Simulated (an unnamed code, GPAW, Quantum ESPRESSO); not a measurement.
# Ba2BiSb2: valence-band photoemission, part 8 of 8

Aim: the valence spectrum of Ba2BiSb2 from He I to hard X-rays, and which orbitals make each feature.

unnamed code, Quantum ESPRESSO 7.5 and GPAW 26.7.0; DFT, PBE, plane-wave PAW, default files, scalar-relativistic (the session's first sound run).

So far. Step 4 (The same cell in Quantum ESPRESSO): The run ends at a pressure of 0.90 GPa, with forces up to 0.061 eV/Å. Step 7 (Quantum ESPRESSO: bands): Of the bands kept, 2 cross the Fermi level on this path.

## (10) Other settings

This step: DFT, PBE, plane-wave PAW, default files, scalar-relativistic; changed: magnetization = {"spin_polarized": true}, scf.n_extra_bands = 16 (unnamed code).

Other settings are tried.

Input file input.yaml:

```yaml
crystal:
  lattice:
    - [-2.4013, 3.8439, 4.95]
    - [2.4013, -3.8439, 4.95]
    - [2.4013, 3.8439, -4.95]
  atoms:
    - { symbol: Bi, position: [0.0, 0.0, 0.0], spin: 2.0 }
    - { symbol: Ba, position: [0.27979, 0.77979, 0.5], spin: 1.0 }
    - { symbol: Ba, position: [0.72021, 0.22021, 0.5], spin: 3.0 }
    - { symbol: Sb, position: [0.2984, 0.5, 0.7984], spin: 1.0 }
    - { symbol: Sb, position: [0.7016, 0.5, 0.2016], spin: 3.0 }
kpoints:
  mp_grid: { grid: [8, 8, 8] }
scf:
  occupations: { method: fermi_dirac, width: 0.05 }
  n_extra_bands: 16
hamiltonian:
  xc: pbe
  pseudopotentials: { kind: paw }
output:
  forces: true
  stress: true
  dos:
    projected: true
    de: 0.05
    e_range: [-36, 12]
    nscf_kmesh: { grid: [14, 14, 14] }
magnetization:
  spin_polarized: true
```

Started as:

```sh
$ dft run input.yaml --threads 4 --pin off --max-ram 8192MiB --backend cpu --events-out ev --progress --plain --runs-dir out
```

Numbers of over 12 decimals in the logs are rounded to 6 here.

Log:

```text
scf.n_extra_bands = 16 over 33 filled bands (N_el = 65.0): the run solves 49 bands
Engine: dft, aarch64-unknown-linux-gnu
Pseudopotentials: kind: paw
Pseudopotential: Bi, paw, valence charge 15, recommended cutoff 420 eV (normal), Bi.paw
Pseudopotential: Ba, paw, valence charge 10, recommended cutoff 420 eV (normal), Ba.paw
Pseudopotential: Sb, paw, valence charge 15, recommended cutoff 420 eV (normal), Sb.paw
Functional definition: PBE
  parameter kappa = 0.804
  parameter beta = 0.066725
  exchange = pbe_x(kappa = kappa, mu = beta*pi^2/3)
  correlation = pbe_c(beta = beta)
Crystal: 5 atoms, lattice volume = 182.761 Å³
Basis set: ecut = 420 eV, 3545 PW (Γ), exchange–correlation on 90×90×90 points (8 copies of the dense FFT grid, shifted against one another)
Bands: 49, of which v1, the nominal top of the filled ones, is band 33 counted from 1 (32 counted from 0)
Symmetry: 2 space group operations
Space group: Cm (ITA 8), of the structure as read, at distance tolerance 5.7e-5 Å
Magnetic group: BNS 8.32 (UNI 39), of the structure as read, at distance tolerance 5.7e-5 Å
k-points: 150 of 512 (time reversal used)
Non-local potential: Bi, projectors of the file, l = 0: 2, l = 1: 2, l = 2: 2, l = 3: 2
Non-local potential: Ba, projectors of the file, l = 0: 3, l = 1: 2, l = 2: 2, l = 3: 2
Non-local potential: Sb, projectors of the file, l = 0: 2, l = 1: 2, l = 2: 2, l = 3: 2
PAW form: soft (Blöchl's): semilocal exchange-correlation on the pseudo side does not see the compensation charge
PAW one-centre angular grid: Bi, 590 points (default); XC on 64 Gauss nodes
PAW one-centre angular grid: Ba, 194 points (default); XC on 64 Gauss nodes
PAW one-centre angular grid: Sb, 590 points (default); XC on 64 Gauss nodes
Initial density: superposition of atomic densities (chi_scale 0.1, normalization cell, long waves kept (reshape's long-wave potential 0.00 eV rms))
Starting moments: Σ|m| = 10 μB on 5 of 5 sites
Initial wavefunctions: pseudopotential atomic-orbital guess
Functional: x = pbe(κ = 0.804, μ = 0.219515), c = pbe(β = 0.066725)
SCF iter   1: F=—  HF=-37268.707711 eV  |F-HF|=—  |Δ(HF+E_count)|=         —  Δρ=8.73e-2 (↑8.73e-2 ↓7.49e-2)  dr2=9.23e0  dr2_m=1.05e1  M=0.695 μB ∫|m|=0.720 μB  β_m=0.30  ethr=3.10e-3  ⟨swp⟩=16.4  Hψ=102874  notcnv=0  defer=109
preconditioner: auto → Kerker (q_TF=auto, 2.296 Å⁻¹)  [metal: Δε(μ)=0.003 eV  Ē_g=7.145 eV  σ=0.050 eV  W_gap=0.01  n_scr=40 (ndim 8)  ℏωp=12.0 eV  f_vac=0.000  D(μ)=2.09/eV (n_scr^D=6)]
spin=Collinear: Kerker preconditioning applied to the charge; magnetization (m = ρ↑ − ρ↓) channel mixes plain (no charge-response kernel on spin).
SCF iter   2: F=—  HF=-37268.939050 eV  |F-HF|=—  |Δ(HF+E_count)|=   2.31e-1  Δρ=6.11e-2 (↑6.11e-2 ↓5.37e-2)  dr2=5.22e0  dr2_m=5.24e0  M=0.539 μB ∫|m|=0.558 μB  β_m=0.30  ethr=3.10e-3  ⟨swp⟩=3.6  Hψ=25410  notcnv=0  defer=2221
[...]
SCF iter   4: F=—  HF=-37268.519179 eV  |F-HF|=—  |Δ(HF+E_count)|=   3.00e-1  Δρ=2.89e-2 (↑2.69e-2 ↓2.89e-2)  dr2=5.24e-2  dr2_m=1.30e0  M=0.298 μB ∫|m|=0.311 μB  β_m=0.30  ethr=2.26e-4  ⟨swp⟩=4.0  Hψ=27453  notcnv=0  defer=2394
SCF iter   5: F=—  HF=-37268.686649 eV  |F-HF|=—  |Δ(HF+E_count)|=   1.67e-1  Δρ=2.02e-2 (↑2.02e-2 ↓1.93e-2)  dr2=8.84e-3  dr2_m=6.49e-1  M=0.233 μB ∫|m|=0.245 μB  β_m=0.30  ethr=8.06e-5  ⟨swp⟩=2.8  Hψ=25476  notcnv=0  defer=2399
SCF iter   6: F=—  HF=-37268.780733 eV  |F-HF|=—  |Δ(HF+E_count)|=   9.41e-2  Δρ=1.40e-2 (↑1.39e-2 ↓1.40e-2)  dr2=1.59e-3  dr2_m=3.25e-1  M=0.181 μB ∫|m|=0.191 μB  β_m=0.30  ethr=1.36e-5  ⟨swp⟩=2.0  Hψ=23211  notcnv=0  defer=2399
SCF iter   7: F=—  HF=-37268.829735 eV  |F-HF|=—  |Δ(HF+E_count)|=   4.90e-2  Δρ=9.92e-3 (↑9.80e-3 ↓9.92e-3)  dr2=2.67e-4  dr2_m=1.63e-1  M=0.140 μB ∫|m|=0.150 μB  β_m=0.30  ethr=2.45e-6  ⟨swp⟩=2.0  Hψ=17434  notcnv=0  defer=2399
Mixer restart at iter 7: flushing history
spin-set hold released at iteration 7 (site moments contracting): the magnetisation degrees of freedom join the quasi-Newton model from the next iteration; the mixer history was flushed
SCF iter   8: F=—  HF=-37268.855055 eV  |F-HF|=—  |Δ(HF+E_count)|=   2.53e-2  Δρ=7.03e-3 (↑6.94e-3 ↓7.03e-3)  dr2=1.80e-4  dr2_m=8.17e-2  M=0.108 μB ∫|m|=0.117 μB  β_m=0.65  ethr=4.10e-7  ⟨swp⟩=2.0  Hψ=19204  notcnv=0  defer=2399
SCF iter   9: F=—  HF=-37268.882970 eV  |F-HF|=—  |Δ(HF+E_count)|=   2.79e-2  Δρ=2.11e-4 (↑2.02e-4 ↓2.11e-4)  dr2=2.51e-5  dr2_m=6.91e-5  M=0.017 μB ∫|m|=0.023 μB  β_m=0.82  ethr=2.76e-7  ⟨swp⟩=3.0  Hψ=25078  notcnv=0  defer=2399
SCF iter  10: F=—  HF=-37268.883154 eV  |F-HF|=—  |Δ(HF+E_count)|=   1.84e-4  Δρ=9.21e-5 (↑8.61e-5 ↓9.21e-5)  dr2=8.14e-6  dr2_m=1.25e-5  M=0.008 μB ∫|m|=0.011 μB  β_m=0.91  ethr=3.86e-8  ⟨swp⟩=2.2  Hψ=24746  notcnv=0  defer=2399
SCF iter  11: F=—  HF=-37268.883214 eV  |F-HF|=—  |Δ(HF+E_count)|=   5.99e-5  Δρ=9.98e-6 (↑9.98e-6 ↓9.69e-6)  dr2=8.94e-7  dr2_m=8.69e-8  M=0.000 μB ∫|m|=0.001 μB  β_m=0.96  ethr=1.25e-8  ⟨swp⟩=3.0  Hψ=23939  notcnv=0  defer=2399
SCF iter  12: F=—  HF=-37268.883215 eV  |F-HF|=—  |Δ(HF+E_count)|=   7.77e-7  Δρ=3.31e-6 (↑3.31e-6 ↓2.82e-6)  dr2=1.25e-7  dr2_m=4.65e-9  M=-0.000 μB ∫|m|=0.000 μB  β_m=0.98  ethr=1.38e-9  ⟨swp⟩=2.1  Hψ=18278  notcnv=0  defer=2399
SCF iter  13: F=—  HF=-37268.883215 eV  |F-HF|=—  |Δ(HF+E_count)|=   9.67e-9  Δρ=1.38e-6 (↑1.35e-6 ↓1.38e-6)  dr2=1.63e-8  dr2_m=1.58e-9  M=-0.000 μB ∫|m|=0.000 μB  β_m=0.99  ethr=1.54e-10  ⟨swp⟩=18.9  Hψ=97963  notcnv=0
SCF iter  14: F=—  HF=-37268.883215 eV  |F-HF|=—  |Δ(HF+E_count)|=   7.53e-9  Δρ=3.77e-7 (↑3.77e-7 ↓3.64e-7)  dr2=9.72e-10  dr2_m=1.47e-10  M=-0.000 μB ∫|m|=0.000 μB  β_m=0.99  ethr=2.50e-11  ⟨swp⟩=3.8  Hψ=36336  notcnv=0
SCF iter  15: F=-37268.883215 eV  HF=-37268.883215 eV  |F-HF|=2.91e-11  |Δ(HF+E_count)|=  9.75e-10  Δρ=1.05e-7 (↑1.05e-7 ↓1.01e-7)  dr2=1.24e-10  dr2_m=5.07e-12  M=-0.000 μB ∫|m|=0.000 μB  ethr=1.49e-12  ⟨swp⟩=3.0  Hψ=28009  notcnv=0
SCF 1 converged in 15 iterations: F = -37268.883215 eV  dr2 = 1.24e-10
[...]
WARN: the starting moments were not kept: the SCF closed with an absolute magnetisation of 7.3e-6 μB, where they sum to 10 μB in size (5 sites). That is at most 0.1 of that sum. Measured as dr2_m measures the in/out step, that magnetisation stands 1.2e-12 eV from none, at or under the dr2_threshold of 1.0e-7 eV: it is no larger than a step whose dr2_m would equal this threshold. The system may hold no moment; this SC [...]
NSCF: frozen V_eff on 744 k-points
```

Run time: 9 min. Hardware: 4 threads of Arm Neoverse V2, shared host; peak memory 5.2 GiB.

The run was cut off at the time limit after its SCF cycle had converged; no result of it is taken.

## (11) Outcome

- least gap on the mesh and the path: under 0.05 eV or none
- strongest listed peak within 13 eV of the zero, at 1486.7 eV: 1.4 eV binding, mostly Sb 5p
- strongest listed peak within 13 eV of the zero, at 21.2 eV: 1.4 eV binding, mostly Sb 5p
- PBE (78 s on 4 threads): no clear gap, highest Al Kα peak within 13 eV at 1.4 eV (Sb 5p)
- qe: no clear gap, highest Al Kα peak within 13 eV at 1.5 eV (Sb 5p)

Ba2BiSb2 is without a gap at the base level, and its valence spectrum changes with photon energy as the shells' cross sections do. At 21.2 eV the valence spectrum has its highest listed peaks within 10.8 eV at 1.4 eV (Sb 5p) and 3.0 eV (Sb 5p). At 1486.7 eV the valence spectrum has its highest listed peak within 13 eV at 1.4 eV (Sb 5p), and the deeper Sb 4d line at 28.3 eV is higher still (without the spin–orbit splitting that a measurement shows). The shell named is the one with most of the intensity, cross sections included, not always the one with most states there. In the main run, from 1486.7 eV towards hard X-rays the Ba 5s share grows by 10 points, as its cross section falls more slowly with photon energy than those of the shells it gains on. At 21.2 eV the area is led by Sb 5p (52 %), at 9251.7 eV by Bi 5d (33 %), a shell that the model's window at 21.2 eV leaves out. Kohn–Sham levels aren't quasiparticle energies, so peak positions are approximate. Semilocal functionals underbind filled localised shells, so the Bi 5d and Sb 4d peak should lie deeper in a measurement, and spin–orbit coupling splits d and f lines of heavy atoms. Each run has its own recipe for the spectra (widths, photon energies, in some runs the light), so peak heights and places can differ between runs for that reason too. Spin–orbit coupling is left out, which matters for the heavy atoms here.

[Logs are printed without paths, hosts, clocks, repeated set-up lines and the standing remarks that a program may print on its own settings, such as how far it seeks lower states.]

[Hosts, paths, dates, database ids (printed as entryN), source tags and the programs' standing remarks are cut or masked in the printed files.]

[Maps of the electrostatic potential energy from the unnamed code leave out the sawtooth potential of an applied field or a dipole correction, so their vacuum need not be flat; work functions include it.]

[Peak lists hold at most the 14 tallest peaks of each spectrum; further lines can be left out.]
